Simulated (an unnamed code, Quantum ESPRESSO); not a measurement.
## BN (P6_3mc): modes at Γ and the response to a field

Aim: the zone-centre modes of BN (P6_3mc).

Method: DFT PBE, scalar-relativistic, plane waves, PseudoDojo norm-conserving pseudopotentials, in Quantum ESPRESSO 7.5.

**1. Starting point**

The structure is hexagonal, space group P6_3mc (No. 186). Conventional cell: a = 2.554 Å, b = 2.554 Å, c = 4.227 Å, α = 90.00°, β = 90.00°, γ = 120.00°. Nearest to B lie 4 N at 1.57 to 1.58 Å. Nearest to N lie 4 B at 1.57 to 1.58 Å. Farther neighbours and most contacts between anions are not listed.

Coordinates:

```cif
data_structure
_symmetry_space_group_name_H-M 'P6_3mc'
_symmetry_Int_Tables_number 186
_cell_length_a 2.5539
_cell_length_b 2.5539
_cell_length_c 4.2269
_cell_angle_alpha 90.000
_cell_angle_beta 90.000
_cell_angle_gamma 120.000
_cell_volume 23.88
loop_
_atom_site_label
_atom_site_type_symbol
_atom_site_symmetry_multiplicity
_atom_site_Wyckoff_symbol
_atom_site_fract_x
_atom_site_fract_y
_atom_site_fract_z
_atom_site_occupancy
B1 B 2 b 0.66667 0.33333 0.99972 1
N1 N 2 b 0.66667 0.33333 0.62528 1
```

**2. A probe with smearing**

A cheap run with smearing and empty bands tells whether the crystal has a gap, which decides between fixed occupations and smearing later on.

Contents of probe.in:

```
&control
   calculation = 'scf'
   prefix = 'x'
   outdir = './tmp'
   pseudo_dir = './pseudo'
   tprnfor = .true.
   tstress = .true.
   verbosity = 'high'
/
&system
   ibrav = 0
   nat = 4
   ntyp = 2
   ecutwfc = 72.0
   occupations = 'smearing'
   smearing = 'gaussian'
   degauss = 0.01
/
&electrons
   conv_thr = 1.0d-07
   mixing_beta = 0.7
   electron_maxstep = 100
/
ATOMIC_SPECIES
 B      10.8100  B.upf
 N      14.0070  N.upf
CELL_PARAMETERS angstrom
     2.553939600    0.000000000    0.000000000
    -1.276969800    2.211776570    0.000000000
     0.000000000    0.000000000    4.226855000
ATOMIC_POSITIONS crystal
 B      0.666666670   0.333333330   0.999724000
 B      0.333333330   0.666666670   0.499724000
 N      0.666666670   0.333333330   0.625276000
 N      0.333333330   0.666666670   0.125276000
K_POINTS automatic
 9 9 4 0 0 0
```

Run with:

```
$ OMP_NUM_THREADS=1 mpirun -n 4 pw.x -nk 4 -in probe.in > probe.out
```

Output:

```text
[banners, grids, parts of the stress and lines that vanish by symmetry left out]
Program PWSCF v.7.5
     Message from routine setup:
     using ibrav=0 with symmetry is DISCOURAGED, use correct ibrav instead
[...]
kinetic-energy cutoff     =      72.0000  Ry
     charge density cutoff     =     288.0000  Ry
     scf convergence threshold =      1.0E-07
[...]
Exchange-correlation= PBE
                           (   1   4   3   4   0   0   0)
[...]
12 Sym. Ops. (no inversion) found ( 6 have fractional translation)
[...]
(     0          1          0      )
                  (     0          0          1      )
[...]
(  0.0000000  1.0000000  0.0000000 )
                  (  0.0000000  0.0000000  1.0000000 )
[...]
(     0         -1          0      )       ( -0.0000000 )
[...]
( -0.8660254 -0.5000000  0.0000000 )
                  (  0.0000000  0.0000000  1.0000000 )
[...]
number of k points=    36  Gaussian smearing, width (Ry)=  0.0100
[...]
c_bands:  1 eigenvalues not converged
[...]
End of self-consistent calculation
[...]
the Fermi energy is    12.5426 ev
!    total energy              =     -53.60553533 Ry
[...]
convergence has been achieved in   7 iterations
[...]
atom    1 type  1   force =    -0.00000000   -0.00000000    0.00059732
     atom    2 type  1   force =     0.00000000    0.00000000    0.00059732
     atom    3 type  2   force =     0.00000000    0.00000000   -0.00059732
     atom    4 type  2   force =     0.00000000   -0.00000000   -0.00059732
[...]
Total force =     0.001195     Total SCF correction =     0.000013
[...]
total   stress  (Ry/bohr**3)                   (kbar)     P=      -12.27
[...]
XML data file, charge density, pseudopotentials, collected wavefunctions

   JOB DONE.
```

Wall time 3.1 s (4 MPI ranks of Arm Neoverse V2, shared host).

Numbers from this step:

* volume per atom: 5.969 Å³
* pressure: -1.226 GPa
* gap on the k-mesh: 5.273 eV

A gap of 5.3 eV opens on this mesh, so the crystal is taken as an insulator; the start stands at -1.2 GPa.

**3. Relaxation**

Frequencies change by per cents with a per cent of volume, so the structure is first brought to rest at this level of theory.

Contents of relax.in:

```
&control
   calculation = 'vc-relax'
   prefix = 'x'
   outdir = './tmp'
   pseudo_dir = './pseudo'
   tprnfor = .true.
   tstress = .true.
   forc_conv_thr = 2.0d-05
   etot_conv_thr = 1.0d-07
   nstep = 40
/
&system
   ibrav = 0
   nat = 4
   ntyp = 2
   ecutwfc = 72.0
   occupations = 'fixed'
   nbnd = 10
/
&electrons
   conv_thr = 1.0d-11
   mixing_beta = 0.7
   electron_maxstep = 100
/
&ions
/
&cell
   press_conv_thr = 0.1
/
ATOMIC_SPECIES
 B      10.8100  B.upf
 N      14.0070  N.upf
CELL_PARAMETERS angstrom
     2.553939600    0.000000000    0.000000000
    -1.276969800    2.211776570    0.000000000
     0.000000000    0.000000000    4.226855000
ATOMIC_POSITIONS crystal
 B      0.666666670   0.333333330   0.999724000
 B      0.333333330   0.666666670   0.499724000
 N      0.666666670   0.333333330   0.625276000
 N      0.333333330   0.666666670   0.125276000
K_POINTS automatic
 9 9 6 0 0 0
```

Run with:

```
$ OMP_NUM_THREADS=1 mpirun -n 4 pw.x -nk 4 -in relax.in > relax.out
```

Output:

```text
[banners, grids, parts of the stress and lines that vanish by symmetry left out]
[banner, memory and clock lines left out]
Program PWSCF v.7.5

[...]
kinetic-energy cutoff     =      72.0000  Ry
     charge density cutoff     =     288.0000  Ry
     scf convergence threshold =      1.0E-11
[...]
energy convergence thresh.=      1.0E-07
     force convergence thresh. =      2.0E-05
     press convergence thresh. =      1.0E-01
     Exchange-correlation= PBE
                           (   1   4   3   4   0   0   0)
[...]
12 Sym. Ops. (no inversion) found ( 6 have fractional translation)
[...]
number of k points=    48
[...]
c_bands:  1 eigenvalues not converged
[...]
c_bands:  1 eigenvalues not converged
[...]
End of self-consistent calculation
[...]
highest occupied, lowest unoccupied level (ev):    11.1437   16.4163
!    total energy              =     -53.60553598 Ry
[...]
convergence has been achieved in  14 iterations
[...]
atom    1 type  1   force =     0.00000000   -0.00000000    0.00057763
     atom    2 type  1   force =     0.00000000    0.00000000    0.00057763
     atom    3 type  2   force =     0.00000000    0.00000000   -0.00057763
     atom    4 type  2   force =    -0.00000000   -0.00000000   -0.00057763
     Total force =     0.001155     Total SCF correction =     0.000000
[...]
total   stress  (Ry/bohr**3)                   (kbar)     P=      -11.94
[...]
number of bfgs steps    =   0
[...]
CELL_PARAMETERS (angstrom)
[...]
ATOMIC_POSITIONS (crystal)
B                0.6666666700        0.3333333300        0.9997963156
B                0.3333333300        0.6666666700        0.4997963156
N                0.6666666700        0.3333333300        0.6252036844
N                0.3333333300        0.6666666700        0.1252036844
[...]
New effective cutoffs (rho, wfc):  288.94   72.42
[...]
End of self-consistent calculation
[...]
highest occupied, lowest unoccupied level (ev):    11.2377   16.5169
!    total energy              =     -53.60554007 Ry
[...]
convergence has been achieved in   9 iterations
[...]
atom    1 type  1   force =    -0.00000000   -0.00000000   -0.00010375
     atom    2 type  1   force =    -0.00000000    0.00000000   -0.00010375
     atom    3 type  2   force =     0.00000000   -0.00000000    0.00010375
     atom    4 type  2   force =     0.00000000    0.00000000    0.00010375
     Total force =     0.000207     Total SCF correction =     0.000000
[...]
total   stress  (Ry/bohr**3)                   (kbar)     P=       11.42
[...]
number of bfgs steps    =   1
[...]
CELL_PARAMETERS (angstrom)
[...]
ATOMIC_POSITIONS (crystal)
[...]
New effective cutoffs (rho, wfc):  288.39   72.23
[...]
End of self-consistent calculation
[...]
highest occupied, lowest unoccupied level (ev):    11.1898   16.4704
!    total energy              =     -53.60555965 Ry
[...]
convergence has been achieved in   9 iterations
[...]
atom    1 type  1   force =     0.00000000   -0.00000000    0.00001477
     atom    2 type  1   force =    -0.00000000   -0.00000000    0.00001477
     atom    3 type  2   force =     0.00000000    0.00000000   -0.00001477
     atom    4 type  2   force =    -0.00000000    0.00000000   -0.00001477
[...]
!    total energy              =     -53.60555966 Ry
[...]
convergence has been achieved in   5 iterations
[...]
atom    1 type  1   force =    -0.00000000    0.00000000   -0.00000295
     atom    2 type  1   force =    -0.00000000   -0.00000000   -0.00000295
[...]
Total force =     0.000006     Total SCF correction =     0.000000
[...]
total   stress  (Ry/bohr**3)                   (kbar)     P=        0.05
[...]
number of bfgs steps    =   3
[...]
small trust_radius: resetting bfgs history
[...]
CELL_PARAMETERS (angstrom)
[...]
ATOMIC_POSITIONS (crystal)
[...]
New effective cutoffs (rho, wfc):  288.40   72.22
[...]
End of self-consistent calculation
[...]
highest occupied, lowest unoccupied level (ev):    11.1903   16.4709
!    total energy              =     -53.60555967 Ry
[...]
convergence has been achieved in   4 iterations
[...]
Total force =     0.000005     Total SCF correction =     0.000001
[...]
total   stress  (Ry/bohr**3)                   (kbar)     P=       -0.04
[...]
number of bfgs steps    =   4
[...]
Message from routine bfgs :: compute_trust_radius:
[...]
small trust_radius: resetting bfgs history
[...]
CELL_PARAMETERS (angstrom)
[...]
ATOMIC_POSITIONS (crystal)
[...]
New effective cutoffs (rho, wfc):  288.41   72.22
[...]
End of self-consistent calculation
[...]
highest occupied, lowest unoccupied level (ev):    11.1906   16.4711
!    total energy              =     -53.60555967 Ry
[...]
convergence has been achieved in   4 iterations
[...]
atom    1 type  1   force =    -0.00000000   -0.00000000   -0.00000167
     atom    2 type  1   force =     0.00000000    0.00000000   -0.00000167
     atom    3 type  2   force =    -0.00000000    0.00000000    0.00000167
     atom    4 type  2   force =     0.00000000    0.00000000    0.00000167
     Total force =     0.000003     Total SCF correction =     0.000000
[...]
total   stress  (Ry/bohr**3)                   (kbar)     P=        0.03
[...]
bfgs converged in   6 scf cycles and   5 bfgs steps
[...]
End of BFGS Geometry Optimization
     Final enthalpy           =     -53.6055596683 Ry
     File ./tmp/x.bfgs deleted, as requested
[...]
CELL_PARAMETERS (angstrom)
[...]
ATOMIC_POSITIONS (crystal)
[...]
N                0.6666666700        0.3333333300        0.6252084756
N                0.3333333300        0.6666666700        0.1252084756
[...]
Final scf calculation at the relaxed structure.
[...]
kinetic-energy cutoff     =      72.0000  Ry
     charge density cutoff     =     288.0000  Ry
     scf convergence threshold =      1.0E-13
[...]
press convergence thresh. =      1.0E-01
     Exchange-correlation= PBE
                           (   1   4   3   4   0   0   0)
[...]
12 Sym. Ops. (no inversion) found ( 6 have fractional translation)
[...]
number of k points=    48
[...]
c_bands:  1 eigenvalues not converged
     c_bands:  2 eigenvalues not converged
[...]
c_bands:  1 eigenvalues not converged
[...]
c_bands:  1 eigenvalues not converged
[...]
End of self-consistent calculation
[...]
highest occupied, lowest unoccupied level (ev):    11.1907   16.4711
!    total energy              =     -53.60553008 Ry
[...]
convergence has been achieved in  16 iterations
[...]
atom    1 type  1   force =     0.00000000    0.00000000    0.00000025
     atom    2 type  1   force =    -0.00000000   -0.00000000    0.00000025
     atom    3 type  2   force =     0.00000000   -0.00000000   -0.00000025
     atom    4 type  2   force =    -0.00000000   -0.00000000   -0.00000025
     Total force =     0.000000     Total SCF correction =     0.000000
[...]
total   stress  (Ry/bohr**3)                   (kbar)     P=       -0.26
[...]
XML data file, charge density, pseudopotentials, collected wavefunctions
```

Wall time 24 s (4 MPI ranks).

Relaxation path:

```tsv
step	energy less that of the first step (eV)	largest force (eV/Å)	pressure (GPa)	volume (Å³)
1	0.0000	0.0149	-1.19	23.88
2	-0.0001	0.0027	1.14	23.73
3	-0.0003	0.0004	-0.01	23.80
4	-0.0003	0.0001	0.01	23.80
5	-0.0003	0.0001	0.00	23.80
6	-0.0003	0.0000	0.00	23.80
7	0.0001	0.0000	-0.03	23.80
```

```tsv
conventional cell, symmetrised	before	after	change
a (Å)	2.554	2.552	-0.1 %
b (Å)	2.554	2.552	-0.1 %
c (Å)	4.227	4.220	-0.2 %
volume (Å³/atom)	5.97	5.95	-0.3 %
```

Final coordinates:

```cif
data_structure
_symmetry_space_group_name_H-M 'P 1'
_symmetry_Int_Tables_number 1
_cell_length_a 2.5520
_cell_length_b 2.5520
_cell_length_c 4.2201
_cell_angle_alpha 90.000
_cell_angle_beta 90.000
_cell_angle_gamma 120.000
_cell_volume 23.80
loop_
_atom_site_label
_atom_site_type_symbol
_atom_site_fract_x
_atom_site_fract_y
_atom_site_fract_z
_atom_site_occupancy
B1 B 0.66667 0.33333 0.99979 1
B2 B 0.33333 0.66667 0.49979 1
N3 N 0.66667 0.33333 0.62521 1
N4 N 0.33333 0.66667 0.12521 1
```

The last row of the table of steps is pw.x's closing run on a basis chosen anew for the final cell, so its energy can jump.

Numbers from this step:

```yaml
volume_per_atom: 5.950 Å³
pressure: -0.026 GPa
gap_on_the_k_mesh: 5.280 eV
```

The volume changes by -0.3 % from the cell with which this run began.

**4. Ground state**

The response is built on this ground state, so it is converged far tighter than an energy would need. With a gap, occupations are fixed, which also allows the response to an electric field.

Contents of scf.in:

```
&control
   calculation = 'scf'
   prefix = 'x'
   outdir = './tmp'
   pseudo_dir = './pseudo'
   tprnfor = .true.
   tstress = .true.
/
&system
   ibrav = 0
   nat = 4
   ntyp = 2
   ecutwfc = 72.0
   occupations = 'fixed'
   nbnd = 10
/
&electrons
   conv_thr = 1.0d-12
   mixing_beta = 0.7
   electron_maxstep = 100
/
ATOMIC_SPECIES
 B      10.8100  B.upf
 N      14.0070  N.upf
CELL_PARAMETERS angstrom
     2.551990084    0.000000000    0.000000000
    -1.275995042    2.210088243    0.000000000
     0.000000000    0.000000000    4.220070118
ATOMIC_POSITIONS crystal
 B      0.666666667   0.333333333   0.999791524
 B      0.333333333   0.666666667   0.499791524
 N      0.666666667   0.333333333   0.625208476
 N      0.333333333   0.666666667   0.125208476
K_POINTS automatic
 9 9 6 0 0 0
```

Run with:

```
$ OMP_NUM_THREADS=1 mpirun -n 4 pw.x -nk 4 -in scf.in > scf.out
```

Output:

```text
[banners, grids, parts of the stress and lines that vanish by symmetry left out]
[banner, memory and clock lines left out]
Program PWSCF v.7.5

[...]
kinetic-energy cutoff     =      72.0000  Ry
     charge density cutoff     =     288.0000  Ry
     scf convergence threshold =      1.0E-12
[...]
Exchange-correlation= PBE
                           (   1   4   3   4   0   0   0)
[...]
12 Sym. Ops. (no inversion) found ( 6 have fractional translation)
[...]
number of k points=    48
[...]
c_bands:  1 eigenvalues not converged
     c_bands:  1 eigenvalues not converged
[...]
c_bands:  1 eigenvalues not converged
     c_bands:  1 eigenvalues not converged
[...]
End of self-consistent calculation
[...]
highest occupied, lowest unoccupied level (ev):    11.1907   16.4711
!    total energy              =     -53.60553008 Ry
[...]
convergence has been achieved in  15 iterations
[...]
atom    1 type  1   force =     0.00000000    0.00000000    0.00000025
     atom    2 type  1   force =     0.00000000    0.00000000    0.00000025
     atom    3 type  2   force =    -0.00000000   -0.00000000   -0.00000025
     atom    4 type  2   force =     0.00000000    0.00000000   -0.00000025
     Total force =     0.000001     Total SCF correction =     0.000000
[...]
total   stress  (Ry/bohr**3)                   (kbar)     P=       -0.26
[...]
XML data file, charge density, pseudopotentials, collected wavefunctions
```

The job ended after 6.1 s (4 MPI ranks).

The cell stands at -0.026 GPa, close enough for phonons.

(Continued in part 2 of 4.)

[Host names and launcher messages were left out of these logs when they were recorded.]

[Logs are printed without paths, hosts, clocks, repeated set-up lines and the standing remarks that a program may print on its own settings, such as how far it seeks lower states.]

[Hosts, paths, dates, database ids (printed as entryN), source tags and the programs' standing remarks are cut or masked in the printed files.]
